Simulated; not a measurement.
# CaHBr (layers cut from the bulk crystal): band gap by G0W0 on PBEsol, part 2 of 2

Wanted: the gap of CaHBr (layers cut from the bulk crystal) with a many-body correction, and the time that it takes.

PBEsol, then G0W0 on it, plane waves, PAW. Known limits of the many-body steps: finite bands, screening cutoff and k mesh; no spin-orbit coupling in G0W0; screening cutoff under 40 eV in some runs.

So far. Step 2 (Relaxing the structure): The program's warnings for this run: band table not solved further. Step 3 (The PBEsol band structure): Over mesh and path the gap is 4.062 eV, from k = (0.100, 0.000, 0.000) to k = Γ. The least direct gap found is 4.077 eV, at k = Γ. On the 6×6×1 mesh alone the same run gives 4.077 eV, so that mesh misses an edge of PBEsol: 4.077 − 4.062 = +0.015 eV.

## (4) One-shot GW

G0W0 replaces the xc potential by a self-energy built once from the orbitals of the start. Levels are corrected in the window of bands that the input names, at points of the mesh.

This step: G0W0 on PBEsol, plane waves, PAW; PAW set soft_1.

Input file input.yaml:

```yaml
crystal:
  lattice:
    - [3.7297244495, 0.0, 0.0]
    - [0.0, 3.7297244495, 0.0]
    - [0.0, 0.0, 33.7]
  atoms:
    - { symbol: Br, position: [0.0, 0.5, 0.4221860455] }
    - { symbol: Ca, position: [0.5, 0.0, 0.4621029006] }
    - { symbol: H, position: [0.5, 0.5, 0.5] }
    - { symbol: H, position: [0.0, 0.0, 0.5] }
    - { symbol: Ca, position: [0.0, 0.5, 0.5378970994] }
    - { symbol: Br, position: [0.5, 0.0, 0.5778139545] }
  periodic: [true, true, false]
kpoints:
  mp_grid: { grid: [6, 6, 1] }
hamiltonian:
  xc: pbesol
  pseudopotentials: { kind: paw, paw: { folder: soft_1 }, xc_functional: pbe }
scf:
  occupations: { method: fixed }
  convergence: { dr2_threshold: 1.0e-10 }
gw:
  n_empty_bands: 557
  ecut_chi: 65.0
  qp_bands: [v2, c2]
  qp_kpoints: band_edges
  screening: { model: contour_deformation }
```

On the command line:

```
$ dft run input.yaml --threads 2 --pin off --max-ram 92160MiB --backend cuda --events-out ev --progress --plain --runs-dir out --devices 1 --max-vram 13GiB
```

Numbers of over 12 decimals in the logs are rounded to 6 here.

The program printed:

```text
GPUs: using 1 of 1 available (devices: 1).
[...]
GPU FFT provider: cuFFT
GPU libraries: cuBLAS 13.8.2, cuFFT 12.4.0, cuSOLVER 12.3.4
Crystal: 6 atoms, lattice volume = 468.795 Å³
Basis set: ecut = 420 eV, 9161 PW (Γ)
Bands: 24, of which v1, the nominal top of the filled ones, is band 18 counted from 1 (17 counted from 0)
Symmetry: 16 space group operations
[...]
k-points: 10 of 36
[...]
GPU buffer pool allocated for 150000 grid points (all kernels)
[...]
SCF iter   1: F=—  HF=-9101.198774 eV  |F-HF|=—  |Δ(HF+E_count)|=         —  Δρ=2.15e-2  dr2=4.44e0  ethr=3.10e-3  ⟨swp⟩=10.1  Hψ=2180  notcnv=0  defer=44
[...]
SCF iter  11: F=-9099.907098 eV  HF=-9099.907098 eV  |F-HF|=2.00e-11  |Δ(HF+E_count)|=  8.73e-11  Δρ=5.28e-8  dr2=1.38e-11  ethr=1.00e-12  ⟨swp⟩=34.2  Hψ=2738  notcnv=0
SCF 1 converged in 11 iterations: F = -9099.907098 eV  dr2 = 1.38e-11
[...]
NSCF: frozen V_eff on 10 k-points, pencils in batches of 32, up to order 96
the band table was solved once the SCF had ended and its energy, with any forces and stress, was formed, with the checks that follow a solve (1665 applications of the Hamiltonian). They found nothing against the state; the energy, forces and stress were not computed again (output.eigenvalues in the input reference)
[...]
G₀W₀ screening: q 1/10
[... further progress lines ...]
SCF converged after 11 iterations
Free energy (F): -9099.907098 eV
[...]
Internal energy: -9099.907098 eV  (E = F + TS)
E sigma→0 (E₀):  -9099.907098 eV
Fermi energy:    -6.773837 eV
[...]
--- Band table (eV; the first three rows and the last of 10) ---
  k-point 0: bands = [... 14 lower, -7.5237, -7.5237, -7.2861, -6.7738, -2.6971, -1.9632 (-1.9632°), -1.3210, -1.1282, ... 2 higher]
  k-point 1: bands = [... 14 lower, -7.5327, -7.5123, -7.1386, -6.7976, -2.2915, -1.9246, -1.5803 (-1.5803°), -1.3129 (-1.3129°), ... 2 higher]
  k-point 2: bands = [... 14 lower, -7.5192, -7.4993, -7.1387, -7.1348, -2.1465, -1.9412, -1.3953, -0.9661, ... 2 higher]
  k-point 9: bands = [... 14 lower, -8.1685, -8.1685, -7.6923, -7.6923, -2.1714, -2.1714, -0.4719, -0.4719, ... 2 higher]
  ° read free of the cell's end (the report's vacuum.weakly_bound_levels)
--- G₀W₀: contour deformation, 6 samples at zero and on the imaginary axis and 1 off it, 36 q-points, 557 empty bands' worth ---
  eigenvalues of the whole cell's RPA ε∞ on this k-mesh (on a slab, of 1 + 4πα/V) = 1.1748, 1.6725, 1.6725; static W/v taken at q = 0 is 0.721271
  bands read: the sum over 575 bands ends inside a degenerate multiplet in 5 slots, whose members it reads at an even weight; the widest, k=0: bands 575 to 576 (counted from 1) at 1/2 each
  gw.qp_kpoints: band_edges: 10 of 10 stored k-points solved, in 2 passes; an edge of the gap read off the rows below is read off those points alone
    ik  band        ε_KS         Σx   Σc(E_QP)       V_xc       Z   E_QP_lin       E_QP  E_QP is
     0    17     -7.2861   -17.7447     2.1733   -14.1374  0.7937    -8.7521    -8.7201  root
     0    18     -6.7738   -14.4740     1.5860   -11.7060  0.7931    -7.9727    -7.9558  root
     0    19     -2.6971    -6.7092    -3.9631   -12.4542  0.8170    -0.8733    -0.9151  root
     0    20     -1.9632    -5.9473    -3.3543   -10.6241  0.8348    -0.6194    -0.6407  root
     1    17     -7.1386   -18.1178     2.1752   -14.5294  0.7943    -8.5816    -8.5517  root
     1    18     -6.7976   -15.0835     1.7387   -12.1045  0.7928    -8.0570    -8.0378  root
     1    19     -2.2915    -6.9053    -4.0321   -12.7463  0.8142    -0.4365    -0.4826  root
     1    20     -1.9246    -7.0463    -4.1110   -13.0053  0.8097    -0.0240    -0.0767  root
     2    17     -7.1387   -17.9932     2.1802   -14.4139  0.7927    -8.5672    -8.5379  root
     2    18     -7.1348   -15.6083     1.9912   -12.2804  0.7897    -8.4964    -8.4714  root
     2    19     -2.1465    -6.8901    -4.0949   -12.8262  0.8113    -0.2543    -0.3053  root
     2    20     -1.9412    -6.3738    -4.0912   -12.2438  0.8137    -0.1141    -0.1624  root
     3    17     -7.2686   -17.1571     2.1457   -13.6270  0.7902    -8.6819    -8.6530  root
     3    18     -7.2686   -17.1571     2.1457   -13.6270  0.7902    -8.6819    -8.6530  root
     3    19     -2.0782    -6.3675    -4.1442   -12.3274  0.8122    -0.2118    -0.2624  root
     3    20     -2.0782    -6.3675    -4.1442   -12.3274  0.8122    -0.2118    -0.2624  root
     4    17     -7.0799   -18.2537     2.1667   -14.6925  0.7943    -8.5030    -8.4744  root
     4    18     -6.8790   -15.3170     1.8328   -12.2153  0.7915    -8.1688    -8.1479  root
     4    19     -1.9597    -7.0477    -4.0932   -12.9942  0.8106    -0.0544    -0.1063  root
     4    20     -1.7801    -7.4249    -4.2562   -13.6202  0.8065     0.2180     0.1590  root
     5    17     -7.2127   -15.5934     2.0404   -12.2123  0.7879    -8.5789    -8.5534  root
     5    18     -7.1668   -17.9909     2.1639   -14.4488  0.7920    -8.5734    -8.5450  root
     5    19     -1.9175    -7.1175    -4.1339   -13.0945  0.8088    -0.0218    -0.0744  root
     5    20     -1.7423    -6.2497    -4.1666   -12.2201  0.8120     0.1130     0.0615  root
     6    17     -7.3338   -17.1079     2.1534   -13.5823  0.7888    -8.7347    -8.7060  root
     6    18     -7.3338   -17.1079     2.1534   -13.5823  0.7888    -8.7347    -8.7060  root
     6    19     -1.8534    -6.4181    -4.1851   -12.4084  0.8101     0.0033    -0.0482  root
     6    20     -1.8534    -6.4181    -4.1851   -12.4084  0.8101     0.0033    -0.0482  root
     7    17     -7.4354   -15.5268     2.1923   -11.9577  0.7838    -8.8406    -8.8121  root
     7    18     -7.3431   -17.5813     2.1784   -14.0344  0.7889    -8.7405    -8.7117  root
     7    19     -1.8593    -7.0468    -3.9535   -12.6703  0.8121    -0.1490    -0.1892  root
     7    20     -1.8442    -6.2903    -4.0489   -12.0360  0.8140    -0.1042    -0.1475  root
     8    17     -7.5323   -16.5786     2.2351   -12.9593  0.7846    -8.9467    -8.9165  root
     8    18     -7.5323   -16.5786     2.2351   -12.9593  0.7846    -8.9467    -8.9165  root
     8    19     -1.9207    -6.6352    -3.9465   -12.1836  0.8140    -0.2816    -0.3189  root
     8    20     -1.9207    -6.6352    -3.9465   -12.1836  0.8140    -0.2816    -0.3189  root
     9    17     -7.6923   -15.7049     2.3622   -11.9218  0.7801    -9.1453    -9.1133  root
     9    18     -7.6923   -15.7049     2.3622   -11.9218  0.7801    -9.1453    -9.1133  root
     9    19     -2.1714    -6.4862    -3.7478   -11.6862  0.8196    -0.6915    -0.7192  root
     9    20     -2.1714    -6.4862    -3.7478   -11.6862  0.8196    -0.6915    -0.7192  root
```

It took 67 s on 1 × NVIDIA H100 80GB HBM3 (shared by 6 runs) with 2 threads of AMD EPYC 7R13 (Zen 3), shared host; peak memory 2.6 GiB; 1.8 min of CPU time.

Numbers from this step:

| Item | Value |
| --- | --- |
| bands summed | 575 |
| plane waves in the screening matrix | 609 |
| q-points in the mesh | 36 |
| G0W0 gap over the corrected points | 7.041 eV |
| k of the valence top | 0, 0, 0 |
| k of the conduction bottom | 0, 0, 0 |
| starting gap on the mesh | 4.077 eV |
| Z at the valence top | 0.7931 |
| Z at the conduction bottom | 0.8170 |
| least direct G0W0 gap over the corrected points | 7.041 eV |

Over all 10 irreducible mesh points the G0W0 gap is 7.041 eV, direct, at k = Γ. The PBEsol gap of this run on the mesh is 4.077 eV. The two states that bound the G0W0 gap lie that far apart at the start, so the correction of the gap is 7.041 − 4.077 = +2.964 eV.

Labels follow the order of the start: v1 is the top filled band, c1 the lowest empty one; levels that stay degenerate share a row, the window can cut a multiplet, doubted levels are not marked in this list, bands outside the window were not corrected, and the list may be a part of the corrected levels. Levels before and after the correction, in eV, zero at the valence-band top of each column:

```csv
,conduction bottom,valence top
Kohn-Sham,4.08,0.00
G0W0,7.04,0.00
```

|  | level | occupation | energy (eV) |
| --- | --- | --- | --- |
| Kohn-Sham | Γ v2 | 2 | -0.512 |
| Kohn-Sham | Γ v1 | 2 | 0.000 |
| Kohn-Sham | Γ c1 | 0 | 4.077 |
| Kohn-Sham | Γ c2 | 0 | 4.811 |
| G0W0 | Γ v2 | 2 | -0.764 |
| G0W0 | Γ v1 | 2 | 0.000 |
| G0W0 | Γ c1 | 0 | 7.041 |
| G0W0 | Γ c2 | 0 | 7.315 |

The parts of the quasiparticle energy for the two states that bound the G0W0 gap, in eV on the run's own scale (QP = start + Σx + Σc − Vxc, with Σc at the quasiparticle energy):

```csv
edge,k,band,start,Σx,Σc,Vxc,Z,QP
valence top,Γ,18,−6.774,−14.474,1.586,−11.706,0.793,−7.956
conduction bottom,Γ,19,−2.697,−6.709,−3.963,−12.454,0.817,−0.915
```

## (5) Spin-orbit coupling

This run has two-component orbitals with spin-orbit coupling.

This step: DFT, PBEsol with spin-orbit coupling, plane waves, PAW; PAW set soft_1.

Input file input.yaml:

```yaml
crystal:
  lattice:
    - [3.7297244495, 0.0, 0.0]
    - [0.0, 3.7297244495, 0.0]
    - [0.0, 0.0, 33.7]
  atoms:
    - { symbol: Br, position: [0.0, 0.5, 0.4221860455] }
    - { symbol: Ca, position: [0.5, 0.0, 0.4621029006] }
    - { symbol: H, position: [0.5, 0.5, 0.5] }
    - { symbol: H, position: [0.0, 0.0, 0.5] }
    - { symbol: Ca, position: [0.0, 0.5, 0.5378970994] }
    - { symbol: Br, position: [0.5, 0.0, 0.5778139545] }
  periodic: [true, true, false]
kpoints:
  mp_grid: { grid: [6, 6, 1] }
  band_path:
    path:
      - [0.0, 0.0, 0.0]
      - [0.5, 0.0, 0.0]
      - [0.5, 0.5, 0.0]
      - [0.0, 0.5, 0.0]
      - [0.1, 0.0, 0.0]
    npoints: 1
hamiltonian:
  xc: pbesol
  pseudopotentials: { kind: paw_fr, paw: { folder: soft_1 }, xc_functional: pbe }
scf:
  occupations: { method: fixed }
  n_extra_bands: 12
magnetization:
  noncollinear: true
  spin_orbit: true
output:
  eigenvalues: true
  forces: true
  stress: true
```

The program printed:

```text
[...]
GPUs: using 1 of 1 available (devices: 1).
[...]
non-collinear run that drives no moment, with spin-orbit: no starting moment large enough to seed its density (crystal.atoms[].spin), no starting occupations that ask for one, no magnetisation constraint and no magnetic field, so the semilocal B_xc is pinned to zero
[...]
GPU FFT provider: cuFFT
GPU libraries: cuBLAS 13.8.2, cuFFT 12.4.0, cuSOLVER 12.3.4
Crystal: 6 atoms, lattice volume = 468.795 Å³
Basis set: ecut = 420 eV, 9161 PW (Γ), exchange–correlation on 50×50×480 points (8 copies of the dense FFT grid, shifted against one another)
Bands: 48, of which v1, the nominal top of the filled ones, is band 36 counted from 1 (35 counted from 0)
Symmetry: 16 space group operations + 16 with time reversal
[...]
k-points: 10 of 36
Projection manifold: j_resolved (fully-relativistic pseudo-atomic orbitals)
[...]
GPU buffer pool allocated for 150000 grid points (all kernels)
[...]
SCF iter   1: F=—  HF=-9101.971052 eV  |F-HF|=—  |Δ(HF+E_count)|=         —  Δρ=2.15e-2  dr2=4.45e0  dr2_m=0.00e0 (ungated)  ethr=3.10e-3  |M|=0.00e0 ∫|m|=0.00e0 μB  |m|>n=0.0e0 m-floor=0.0e0 τ_xc=0.0e0  β_m=0.30  ⟨swp⟩=13.4  Hψ=1668  notcnv=0  defer=90
[...]
spin=Noncollinear: Resta preconditioning applied to the charge; magnetization (m_x, m_y, m_z) channels mix plain (no charge-response kernel on spin).
[...]
site 1: m = (+0.0000, +0.0000, +0.0000) μB, |m| = 0.0000 μB  (R = 0.93 Å)
  site 2: m = (+0.0000, +0.0000, +0.0000) μB, |m| = 0.0000 μB  (R = 0.93 Å)
  site 3: m = (+0.0000, +0.0000, +0.0000) μB, |m| = 0.0000 μB  (R = 0.93 Å)
  site 4: m = (+0.0000, +0.0000, +0.0000) μB, |m| = 0.0000 μB  (R = 0.93 Å)
  site 5: m = (+0.0000, +0.0000, +0.0000) μB, |m| = 0.0000 μB  (R = 1.22 Å)
Free energy (F): -9100.678473 eV
[...]
Internal energy: -9100.678473 eV  (E = F + TS)
E sigma→0 (E₀):  -9100.678473 eV
Fermi energy:    -6.772325 eV
[...]
--- Forces (eV/Å), atoms counted from 1 ---
  atom   1  Br     0.00000000     0.00000000    -0.05882823
  atom   2  Ca     0.00000000     0.00000000    -0.04203744
  atom   3  H      0.00000000     0.00000000     0.00000000
  atom   4  H      0.00000000     0.00000000    -0.00000000
  atom   5  Ca     0.00000000     0.00000000     0.04203744
  atom   6  Br     0.00000000     0.00000000     0.05882823
  max |Σ_I F_I| component: 6.94e-18 eV/Å
--- 2D stress c σ (N/m, compression-positive) ---
        1.120690       0.000000       0.000000
        0.000000       1.120690       0.000000
        0.000000       0.000000       0.000000
  P = ½ c Tr σ = 1.1207 N/m
--- Band table (eV; the first three rows and the last of 10) ---
  k-point 0: bands = [... 32 lower, -7.2066, -7.2066, -6.7723, -6.7723, -2.6958, -2.6958, -1.9617 (-1.9617°), -1.9617 (-1.9617°), ... 8 higher]
  k-point 1: bands = [... 32 lower, -7.0888, -7.0888, -6.7912, -6.7912, -2.2904, -2.2904, -1.9228, -1.9228, ... 8 higher]
  k-point 2: bands = [... 32 lower, -7.1276, -7.1276, -7.0860, -7.0860, -2.1452, -2.1452, -1.9399, -1.9399, ... 8 higher]
  k-point 9: bands = [... 32 lower, -7.6899, -7.6899, -7.6899, -7.6899, -2.1707, -2.1707, -2.1707, -2.1707, ... 8 higher]
  ° read free of the cell's end (the report's vacuum.weakly_bound_levels)
[key lines of the parts left out:]
SCF converged after 9 iterations
Magnetization: |M| = 0.0000 μB,  M = (+0.0000, +0.0000, +0.0000) μB
```

Wall time 7.7 s (1 × NVIDIA H100 80GB HBM3 (shared by 6 runs) with 2 threads); peak memory 1.1 GiB; 8.6 s of CPU time.

This step gave:

```yaml
gap: 4.059 eV
valence_top_at: k = (0.100, 0.000, 0.000)
conduction_bottom_at: Γ
least_direct_gap: 4.077 eV
cell_height: 33.7 Å
thickness_between_outer_atoms: 5.245 Å
ionisation_potential_top_face: 6.754 eV
electron_affinity_top_face: 2.696 eV
```

Over mesh and listed points the gap is 4.059 eV, from k = (0.100, 0.000, 0.000) to k = Γ. The least direct gap found is 4.077 eV, at k = Γ. On the 6×6×1 mesh alone the same run gives 4.077 eV, so that mesh misses an edge of PBEsol+SOC: 4.077 − 4.059 = +0.018 eV. PBEsol+SOC against PBEsol: 4.059 − 4.062 = −0.003 eV, with the same mesh, set of files (read in its fully relativistic form for the spin-orbit run) and cutoff, and both edges at the same k points. The spin-orbit run sees mesh and listed points alone, so its gap is an upper bound: the coupling can move an edge off these points, and the change over the zone, its sign included where it is small, is not known.

## (6) The runs together

Each gap is the least one over the points named; times are wall times on shared hosts, not benchmarks. A G0W0 time includes the run's own self-consistent start. Runs with listed points see these and the mesh alone, so an edge that moves elsewhere is missed. Rows marked * are further runs, not shown as steps, whose inputs differ from the G0W0 step on the same start in the columns given; solver thresholds can differ too.

```
       level   mesh       files, cutoff  bands summed, screening                          points  gap (eV)            valence top  conduction bottom  least direct gap (eV)   time
      PBEsol  6×6×1  soft_1 PAW, 420 eV                        -                   mesh and path     4.062  (0.100, 0.000, 0.000)                  Γ                  4.077  7.5 s
  PBEsol+SOC  6×6×1  soft_1 PAW, 420 eV                        -          mesh and listed points     4.059  (0.100, 0.000, 0.000)                  Γ                  4.077  7.7 s
G0W0@PBEsol*  6×6×1  soft_1 PAW, 420 eV               247, 36 eV  all 10 irreducible mesh points     6.982                      Γ                  Γ                  6.982   27 s
 G0W0@PBEsol  6×6×1  soft_1 PAW, 420 eV               575, 65 eV  all 10 irreducible mesh points     7.041                      Γ                  Γ                  7.041   67 s
```

## (7) Results

```json
{
  "PBEsol gap over mesh and path": "4.062 eV, from k = (0.100, 0.000, 0.000) to k = Γ",
  "G0W0@PBEsol gap over all 10 irreducible mesh points": "7.041 eV, direct, at k = Γ",
  "PBEsol+SOC gap over mesh and listed points": "4.059 eV",
  "GW settings": "6×6×1 mesh, 557 empty bands, screening to 65 eV, PAW set soft_1 files",
  "known limits": "finite bands, screening cutoff and k mesh; no spin-orbit coupling in G0W0; screening cutoff under 40 eV in some runs"
}
```

In words: Over all 10 irreducible mesh points the G0W0 gap is 7.041 eV, direct, at k = Γ. The PBEsol gap of this run on the mesh is 4.077 eV. The two states that bound the G0W0 gap lie that far apart at the start, so the correction of the gap is 7.041 − 4.077 = +2.964 eV. The valence state moves by −7.956 − (−6.774) = −1.182 eV and the conduction state by −0.915 − (−2.697) = +1.782 eV, on the run's own scale; with 247 bands the edge states move by −0.942 and +1.963 eV, so the split between the edges depends on the bands and cutoff. Over mesh and path, PBEsol puts the valence top at k = (0.100, 0.000, 0.000), where no G0W0 correction was computed. The G0W0 gap over the whole zone is therefore not known from this run; at its settings it can only be equal to or under the 7.041 eV found, and no correction is carried over from another point. For the start itself the gap is 4.062 eV over mesh and path and 4.077 eV on the mesh of the G0W0 run. From 247 bands and 36 eV to 575 bands and 65 eV the gap moves by 7.041 − 6.982 = +0.059 eV; bands and screening cutoff rise together, so their parts are not told apart. Two runs can't test a law of convergence, so the limit is not known. PBEsol+SOC against PBEsol: 4.059 − 4.062 = −0.003 eV, with the same mesh, set of files (read in its fully relativistic form for the spin-orbit run) and cutoff, and both edges at the same k points. The spin-orbit run sees mesh and listed points alone, so its gap is an upper bound: the coupling can move an edge off these points, and the change over the zone, its sign included where it is small, is not known. What spin-orbit coupling does to the G0W0 levels was not computed, so no sum with the G0W0 gap is formed. The G0W0 runs are scalar-relativistic. No pair of G0W0 runs that differ in the mesh alone is shown (6×6×1 is a supercell whose nearest images lie 22 Å apart), so the error from the mesh is not known here. G0W0 is shown with one set of atomic data (soft_1 PAW), so the error from the files is not known here. A screening cutoff under 40 eV is crude: G0W0@PBEsol with 247 bands at 36 eV.

[Paths, hosts, dates, memory and timing lines, banners, echoed tables and standing remarks are left out of the program output.]

[Logs are printed without paths, hosts, clocks, repeated set-up lines and the standing remarks that a program may print on its own settings, such as how far it seeks lower states.]

[Runs of the session that timed out or met a known fault of the program may be left out.]

[Cells called generated may have been cut or substituted from an entry of the Crystallography Open Database or the Materials Project.]

[Hosts, paths, dates, database ids (printed as entryN), source tags and the programs' standing remarks are cut or masked in the printed files.]
